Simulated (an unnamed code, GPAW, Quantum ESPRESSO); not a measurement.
# BaAg2As2: valence-band photoemission, part 6 of 8

Wanted: projected DOS of BaAg2As2, weighted into photoemission and X-ray emission spectra, at several levels of theory.

unnamed code, Quantum ESPRESSO 7.5 and GPAW 26.7.0; DFT, PBE, plane-wave PAW, default files, scalar-relativistic (the session's first sound run).

So far. Step 3 (With spin–orbit coupling): Of the bands kept, 4 cross the Fermi level on this path (spinor bands, one electron each). Step 5 (The same cell in Quantum ESPRESSO): The run ends at a pressure of 2.43 GPa, with forces up to 0.26 eV/Å.

### Step 7. Projected DOS and spectra

Level of this step: DFT, PBE, plane waves, ultrasoft GBRV pseudopotentials, scalar-relativistic (Quantum ESPRESSO).

projwfc.x splits the states by atom and shell, which the spectra need, since each shell has its own cross section.

projwfc.in

```
&projwfc
  prefix = 'pes'
  outdir = './tmp'
  filpdos = 'pes'
  ngauss = 0
  degauss = 0.00735
  DeltaE = 0.05
  Emin = -18.31
  Emax = 23.69
/
```

Started as:

```bash
$ OMP_NUM_THREADS=1 mpirun -n 4 projwfc.x -nk 4 -in projwfc.in > projwfc.out
```

The program printed:

```text
[banner, memory and clock lines left out]
Program PROJWFC v.7.5 starts

          URL

     ./tmp/pes.save/

     IMPORTANT: XC functional enforced from input :
     Exchange-correlation= PBE
                           (   1   4   3   4   0   0   0)
     Any further DFT definition will be discarded
     Please, verify this is what you really want

     G-vector sticks info

     negative rho (up, down):  8.524E-02 0.000E+00

     Gaussian broadening (read from input): ngauss,degauss=   0    0.007350

     Calling projwave ....

  Problem Sizes
  natomwfc =           47
  nbnd     =           43
  nkstot   =          349
  npwx     =         3356
  nkb      =           97

     Atomic states used for projection
     (read from pseudopotential files):

     state #   1: atom   1 (Ba ), wfc  1 (l=0 m= 1)
     state #   2: atom   1 (Ba ), wfc  2 (l=1 m= 1)
     state #   3: atom   1 (Ba ), wfc  2 (l=1 m= 2)
     state #   4: atom   1 (Ba ), wfc  2 (l=1 m= 3)
     state #   5: atom   1 (Ba ), wfc  3 (l=2 m= 1)
     state #   6: atom   1 (Ba ), wfc  3 (l=2 m= 2)
     state #   7: atom   1 (Ba ), wfc  3 (l=2 m= 3)
     state #   8: atom   1 (Ba ), wfc  3 (l=2 m= 4)
     state #   9: atom   1 (Ba ), wfc  3 (l=2 m= 5)
     state #  10: atom   1 (Ba ), wfc  4 (l=0 m= 1)
     state #  11: atom   1 (Ba ), wfc  5 (l=1 m= 1)
     state #  12: atom   1 (Ba ), wfc  5 (l=1 m= 2)
     state #  13: atom   1 (Ba ), wfc  5 (l=1 m= 3)
     state #  14: atom   2 (Ag ), wfc  1 (l=0 m= 1)
     state #  15: atom   2 (Ag ), wfc  2 (l=1 m= 1)
     state #  16: atom   2 (Ag ), wfc  2 (l=1 m= 2)
     state #  17: atom   2 (Ag ), wfc  2 (l=1 m= 3)
     state #  18: atom   2 (Ag ), wfc  3 (l=2 m= 1)
     state #  19: atom   2 (Ag ), wfc  3 (l=2 m= 2)
     state #  20: atom   2 (Ag ), wfc  3 (l=2 m= 3)
     state #  21: atom   2 (Ag ), wfc  3 (l=2 m= 4)
     state #  22: atom   2 (Ag ), wfc  3 (l=2 m= 5)
     state #  23: atom   2 (Ag ), wfc  4 (l=0 m= 1)
     state #  24: atom   2 (Ag ), wfc  5 (l=1 m= 1)
     state #  25: atom   2 (Ag ), wfc  5 (l=1 m= 2)
     state #  26: atom   2 (Ag ), wfc  5 (l=1 m= 3)
     state #  27: atom   3 (Ag ), wfc  1 (l=0 m= 1)
     state #  28: atom   3 (Ag ), wfc  2 (l=1 m= 1)
     state #  29: atom   3 (Ag ), wfc  2 (l=1 m= 2)
     state #  30: atom   3 (Ag ), wfc  2 (l=1 m= 3)
     state #  31: atom   3 (Ag ), wfc  3 (l=2 m= 1)
     state #  32: atom   3 (Ag ), wfc  3 (l=2 m= 2)
     state #  33: atom   3 (Ag ), wfc  3 (l=2 m= 3)
     state #  34: atom   3 (Ag ), wfc  3 (l=2 m= 4)
     state #  35: atom   3 (Ag ), wfc  3 (l=2 m= 5)
     state #  36: atom   3 (Ag ), wfc  4 (l=0 m= 1)
     state #  37: atom   3 (Ag ), wfc  5 (l=1 m= 1)
     state #  38: atom   3 (Ag ), wfc  5 (l=1 m= 2)
     state #  39: atom   3 (Ag ), wfc  5 (l=1 m= 3)
     state #  40: atom   4 (As ), wfc  1 (l=0 m= 1)
     state #  41: atom   4 (As ), wfc  2 (l=1 m= 1)
     state #  42: atom   4 (As ), wfc  2 (l=1 m= 2)
     state #  43: atom   4 (As ), wfc  2 (l=1 m= 3)
     state #  44: atom   5 (As ), wfc  1 (l=0 m= 1)
     state #  45: atom   5 (As ), wfc  2 (l=1 m= 1)
     state #  46: atom   5 (As ), wfc  2 (l=1 m= 2)
     state #  47: atom   5 (As ), wfc  2 (l=1 m= 3)

 k =   0.0000000000  0.0000000000  0.0000000000
==== e(   1) =   -80.78737 eV ====
     psi = 0.484*[#  14]+0.484*[#  27]+0.022*[#  10]+0.005*[#   5]+0.002*[#  41]
          +0.002*[#  45]
    |psi|^2 = 1.000
==== e(   2) =   -80.78557 eV ====
     psi = 0.498*[#  14]+0.498*[#  27]+0.002*[#  23]+0.002*[#  36]
    |psi|^2 = 1.000
==== e(   3) =   -44.27802 eV ====
     psi = 0.497*[#  15]+0.497*[#  28]+0.004*[#  11]
    |psi|^2 = 1.000
==== e(   4) =   -44.27400 eV ====
     psi = 0.498*[#  15]+0.498*[#  28]+0.002*[#   8]
    |psi|^2 = 1.000
==== e(   5) =   -44.27156 eV ====
     psi = 0.249*[#  16]+0.249*[#  17]+0.249*[#  29]+0.249*[#  30]
    |psi|^2 = 1.000
==== e(   6) =   -44.27156 eV ====
     psi = 0.249*[#  16]+0.249*[#  17]+0.249*[#  29]+0.249*[#  30]
    |psi|^2 = 1.000
==== e(   7) =   -44.25315 eV ====
     psi = 0.248*[#  16]+0.248*[#  17]+0.248*[#  29]+0.248*[#  30]+0.001*[#  25]
          +0.001*[#  26]+0.001*[#  38]+0.001*[#  39]
    |psi|^2 = 1.000
==== e(   8) =   -44.25315 eV ====
     psi = 0.248*[#  16]+0.248*[#  17]+0.248*[#  29]+0.248*[#  30]+0.001*[#  25]
          +0.001*[#  26]+0.001*[#  38]+0.001*[#  39]
    |psi|^2 = 1.000
==== e(   9) =   -16.36846 eV ====
     psi = 0.964*[#   1]+0.012*[#  23]+0.012*[#  36]+0.004*[#   5]+0.003*[#  10]
          +0.002*[#  41]+0.002*[#  45]
    |psi|^2 = 1.000
==== e(  10) =    -1.74662 eV ====
     psi = 0.890*[#   2]+0.049*[#  24]+0.049*[#  37]+0.004*[#  40]+0.004*[#  44]
          +0.001*[#  11]
    |psi|^2 = 1.000
==== e(  11) =    -1.60216 eV ====
     psi = 0.464*[#   3]+0.464*[#   4]+0.021*[#  12]+0.021*[#  13]+0.006*[#  42]
          +0.006*[#  43]+0.006*[#  46]+0.006*[#  47]+0.001*[#  19]+0.001*[#  20]
          +0.001*[#  32]+0.001*[#  33]
    |psi|^2 = 1.000
==== e(  12) =    -1.60216 eV ====
     psi = 0.464*[#   3]+0.464*[#   4]+0.021*[#  12]+0.021*[#  13]+0.006*[#  42]
          +0.006*[#  43]+0.006*[#  46]+0.006*[#  47]+0.001*[#  19]+0.001*[#  20]
          +0.001*[#  32]+0.001*[#  33]
    |psi|^2 = 1.000
==== e(  13) =    -0.90511 eV ====
     psi = 0.304*[#  40]+0.304*[#  44]+0.205*[#  10]+0.072*[#  23]+0.072*[#  36]
          +0.013*[#   1]+0.010*[#  41]+0.010*[#  45]+0.006*[#   5]+0.002*[#  14]
          +0.002*[#  27]
    |psi|^2 = 0.999
==== e(  14) =     1.54958 eV ====
     psi = 0.320*[#  40]+0.320*[#  44]+0.071*[#  21]+0.071*[#  34]+0.049*[#  24]
          +0.049*[#  37]+0.032*[#  41]+0.032*[#  45]+0.029*[#  11]+0.024*[#   2]

    |psi|^2 = 0.999
==== e(  15) =     5.09977 eV ====
     psi = 0.206*[#  41]+0.206*[#  45]+0.175*[#  18]+0.175*[#  31]+0.105*[#   5]
          +0.060*[#  23]+0.060*[#  36]+0.003*[#  14]+0.003*[#  27]+0.003*[#  40]
          +0.003*[#  44]+0.002*[#  10]
    |psi|^2 = 0.999
==== e(  16) =     6.02400 eV ====
     psi = 0.205*[#  19]+0.205*[#  20]+0.205*[#  32]+0.205*[#  33]+0.041*[#  42]
          +0.041*[#  43]+0.041*[#  46]+0.041*[#  47]+0.007*[#   3]+0.007*[#   4]

    |psi|^2 = 0.999
[...]
psi = 0.205*[#  19]+0.205*[#  20]+0.205*[#  32]+0.205*[#  33]+0.041*[#  42]
          +0.041*[#  43]+0.041*[#  46]+0.041*[#  47]+0.007*[#   3]+0.007*[#   4]

[...]
psi = 0.496*[#  22]+0.496*[#  35]+0.005*[#   9]
[...]
psi = 0.385*[#  21]+0.385*[#  34]+0.049*[#  40]+0.049*[#  44]+0.029*[#  24]
          +0.029*[#  37]+0.022*[#   2]+0.021*[#  11]+0.014*[#  41]+0.014*[#  45]

[...]
psi = 0.230*[#  19]+0.230*[#  20]+0.230*[#  32]+0.230*[#  33]+0.017*[#  42]
[...]
+0.002*[#  43]+0.002*[#  46]+0.002*[#  47]
[...]
+0.002*[#  23]+0.002*[#  36]
[...]
k =   0.1720174027  0.1720174027  0.0000000000
[...]
+0.002*[#  12]+0.002*[#  13]
[...]
psi = 0.497*[#  15]+0.497*[#  28]+0.003*[#  11]
[...]
psi = 0.498*[#  15]+0.498*[#  28]+0.002*[#   8]
[...]
psi = 0.249*[#  16]+0.249*[#  17]+0.249*[#  29]+0.249*[#  30]
[...]
psi = 0.249*[#  16]+0.249*[#  17]+0.249*[#  29]+0.249*[#  30]
[...]
psi = 0.249*[#  16]+0.249*[#  17]+0.249*[#  29]+0.249*[#  30]
[...]
+0.001*[#  26]+0.001*[#  38]+0.001*[#  39]
[...]
+0.002*[#  42]+0.002*[#  43]+0.002*[#  46]+0.002*[#  47]
[...]
+0.007*[#   3]+0.007*[#   4]+0.002*[#  24]+0.002*[#  37]
[...]
+0.001*[#   5]+0.001*[#   9]+0.001*[#   3]+0.001*[#   4]
[...]
+0.001*[#  38]+0.001*[#  39]+0.001*[#   6]+0.001*[#   7]
[...]
+0.002*[#  22]+0.002*[#  35]
[...]
+0.003*[#  40]+0.003*[#  44]
[...]
+0.001*[#  38]+0.001*[#  39]
[...]
+0.003*[#  38]+0.003*[#  39]+0.002*[#   3]+0.002*[#   4]
[...]
+0.002*[#  20]+0.002*[#  32]+0.002*[#  33]+0.001*[#  11]
[...]
+0.030*[#  38]+0.030*[#  39]+0.003*[#  12]+0.003*[#  13]
[...]
+0.006*[#  23]+0.006*[#  36]+0.001*[#  18]+0.001*[#  31]
[...]
k =   0.2580261041  0.2580261041  0.0000000000
[...]
psi = 0.497*[#  15]+0.497*[#  28]+0.002*[#  11]
[...]
psi = 0.498*[#  15]+0.498*[#  28]+0.002*[#   8]
[...]
psi = 0.249*[#  16]+0.249*[#  17]+0.249*[#  29]+0.249*[#  30]
[...]
psi = 0.249*[#  16]+0.249*[#  17]+0.249*[#  29]+0.249*[#  30]
[...]
psi = 0.249*[#  16]+0.249*[#  17]+0.249*[#  29]+0.249*[#  30]
[...]
k =   0.3440348055  0.3440348055  0.0000000000
[...]
psi = 0.498*[#  15]+0.498*[#  28]+0.001*[#   8]
[...]
psi = 0.249*[#  16]+0.249*[#  17]+0.249*[#  29]+0.249*[#  30]
[...]
psi = 0.249*[#  16]+0.249*[#  17]+0.249*[#  29]+0.249*[#  30]
[...]
psi = 0.063*[#  12]+0.063*[#  13]+0.062*[#   8]
[...]
k =   0.4300435069  0.4300435069  0.0000000000
[...]
psi = 0.497*[#  15]+0.497*[#  28]+0.001*[#   6]+0.001*[#   7]
[...]
psi = 0.498*[#  15]+0.498*[#  28]
[...]
psi = 0.249*[#  16]+0.249*[#  17]+0.249*[#  29]+0.249*[#  30]
[...]
k =   0.5160522082  0.5160522082  0.0000000000
[...]
psi = 0.497*[#  15]+0.497*[#  28]+0.002*[#   6]+0.002*[#   7]
[...]
psi = 0.498*[#  15]+0.498*[#  28]+0.001*[#  12]+0.001*[#  13]
[...]
k =   0.6020609096  0.6020609096  0.0000000000
[...]
psi = 0.496*[#  15]+0.496*[#  28]+0.002*[#   6]+0.002*[#   7]
[...]
psi = 0.497*[#  15]+0.497*[#  28]+0.001*[#  12]+0.001*[#  13]
[...]
+0.001*[#  10]
[...]
==== e(  23) =     7.069
[... cut ...]
576 eV ====
[...]
+0.002*[#   8]
[...]
+0.001*[#  34]
[...]
+0.002*[#  18]+0.002*[#  31]+0.001*[#  24]+0.001*[#  37]
[...]
+0.002*[#  39]
[...]
+0.002*[#  39]
[...]
+0.003*[#  13]+0.001*[#   3]+0.001*[#   4]+0.001*[#   5]
[...]
+0.001*[#  42]+0.001*[#  43]+0.001*[#  46]+0.001*[#  47]
[...]
+0.003*[#  42]+0.003*[#  43]+0.003*[#  46]+0.003*[#  47]
[...]
+0.006*[#   3]+0.006*[#   4]+0.005*[#  12]+0.005*[#  13]
[...]
+0.007*[#  35]
[...]
+0.001*[#  41]+0.001*[#  45]
[...]
+0.004*[#  34]+0.003*[#  40]+0.003*[#  44]
[...]
+0.004*[#  45]+0.002*[#  18]+0.002*[#  31]
[...]
+0.004*[#  22]+0.004*[#  35]+0.002*[#  12]+0.002*[#  13]
[...]
+0.004*[#  22]+0.004*[#  35]
[...]
+0.009*[#  39]+0.006*[#   1]+0.003*[#  14]+0.003*[#  27]
[...]
+0.013*[#  13]+0.001*[#   3]+0.001*[#   4]
[...]
+0.002*[#  27]
[...]
k =   0.0860087014  1.1181131178  0.0000000000
[...]
+0.002*[#  45]
[...]
+0.003*[#  23]+0.003*[#  36]
[...]
psi = 0.497*[#  15]+0.497*[#  28]+0.003*[#  10]
[...]
psi = 0.498*[#  15]+0.498*[#  28]+0.001*[#  24]+0.001*[#  37]
[...]
psi = 0.249*[#  16]+0.249*[#  17]+0.249*[#  29]+0.249*[#  30]
[...]
psi = 0.249*[#  16]+0.249*[#  17]+0.249*[#  29]+0.249*[#  30]
[...]
+0.001*[#  26]+0.001*[#  38]+0.001*[#  39]
[...]
+0.001*[#  41]+0.001*[#  45]
[...]
+0.001*[#  21]+0.001*[#  34]
[...]
+0.001*[#  43]+0.001*[#  46]+0.001*[#  47]
[...]
+0.003*[#  38]+0.003*[#  39]+0.002*[#   8]
[...]
+0.002*[#  20]+0.002*[#  32]+0.002*[#  33]+0.001*[#   9]
    |psi|^2 = 0.999
==== e(  14) =     1.16381 eV ====
     psi = 0.252*[#  40]+0.252*[#  44]+0.164*[#  11]+0.103*[#   2]+0.043*[#  23]
[...]
+0.003*[#  18]+0.003*[#  31]
    |psi|^2 = 0.999
==== e(  15) =     5.56187 eV ====
     psi = 0.331*[#  21]+0.331*[#  34]+0.144*[#  41]+0.144*[#  45]+0.019*[#  10]
[...]
|psi|^2 = 1.000
==== e(  16) =     5.99353 eV ====
     psi = 0.143*[#  19]+0.143*[#  20]+0.143*[#  32]+0.143*[#  33]+0.117*[#  22]
[...]
+0.001*[#  40]+0.001*[#  44]
    |psi|^2 = 0.999
==== e(  17) =     6.09337 eV ====
     psi = 0.191*[#  19]+0.191*[#  20]+0.191*[#  32]+0.191*[#  33]+0.029*[#  18]
[...]
+0.001*[#  24]+0.001*[#  37]
    |psi|^2 = 0.999
==== e(  18) =     6.23083 eV ====
     psi = 0.373*[#  22]+0.373*[#  35]+0.053*[#  19]+0.053*[#  20]+0.053*[#  32]
[...]
+0.001*[#  26]+0.001*[#  38]+0.001*[#  39]
    |psi|^2 = 0.997
==== e(  19) =     6.45817 eV ====
     psi = 0.406*[#  18]+0.406*[#  31]+0.025*[#  19]+0.025*[#  20]+0.025*[#  32]
[...]
+0.005*[#  42]+0.005*[#  43]+0.005*[#  46]+0.005*[#  47]+0.002*[#   2]
          +0.002*[#  21]+0.002*[#  34]+0.002*[#  11]
    |psi|^2 = 0.997
==== e(  20) =     6.58637 eV ====
     psi = 0.194*[#  19]+0.194*[#  20]+0.194*[#  32]+0.194*[#  33]+0.038*[#  42]
          +0.038*[#  43]+0.038*[#  46]+0.038*[#  47]+0.013*[#  22]+0.013*[#  35]
          +0.010*[#   9]+0.005*[#  25]+0.005*[#  26]+0.005*[#  38]+0.005*[#  39]
          +0.003*[#  41]+0.003*[#  45]+0.002*[#   5]+0.002*[#  21]+0.002*[#  34]

    |psi|^2 = 0.999
==== e(  21) =     6.65472 eV ====
     psi = 0.155*[#  19]+0.155*[#  20]+0.155*[#  32]+0.155*[#  33]+0.056*[#  18]
          +0.056*[#  31]+0.038*[#  42]+0.038*[#  43]+0.038*[#  46]+0.038*[#  47]
          +0.026*[#   8]+0.008*[#  23]+0.008*[#  36]+0.006*[#  41]+0.006*[#  45]
          +0.006*[#   5]+0.006*[#  22]+0.006*[#  35]+0.005*[#  21]+0.005*[#  34]
          +0.005*[#  25]+0.005*[#  26]+0.005*[#  38]+0.005*[#  39]+0.002*[#   3]
          +0.002*[#   4
```

This step gave:

```yaml
share_of_occupied_states_in_no_projected_shell: 0.0016 of the occupied states in the window
dos_at_the_fermi_level: 1.911 states/eV/cell
```

(Continued in part 7 of 8.)

[Logs are printed without paths, hosts, clocks, repeated set-up lines and the standing remarks that a program may print on its own settings, such as how far it seeks lower states.]

[Hosts, paths, dates, database ids (printed as entryN), source tags and the programs' standing remarks are cut or masked in the printed files.]

[Maps of the electrostatic potential energy from the unnamed code leave out the sawtooth potential of an applied field or a dipole correction, so their vacuum need not be flat; work functions include it.]

[Peak lists hold at most the 14 tallest peaks of each spectrum; further lines can be left out.]
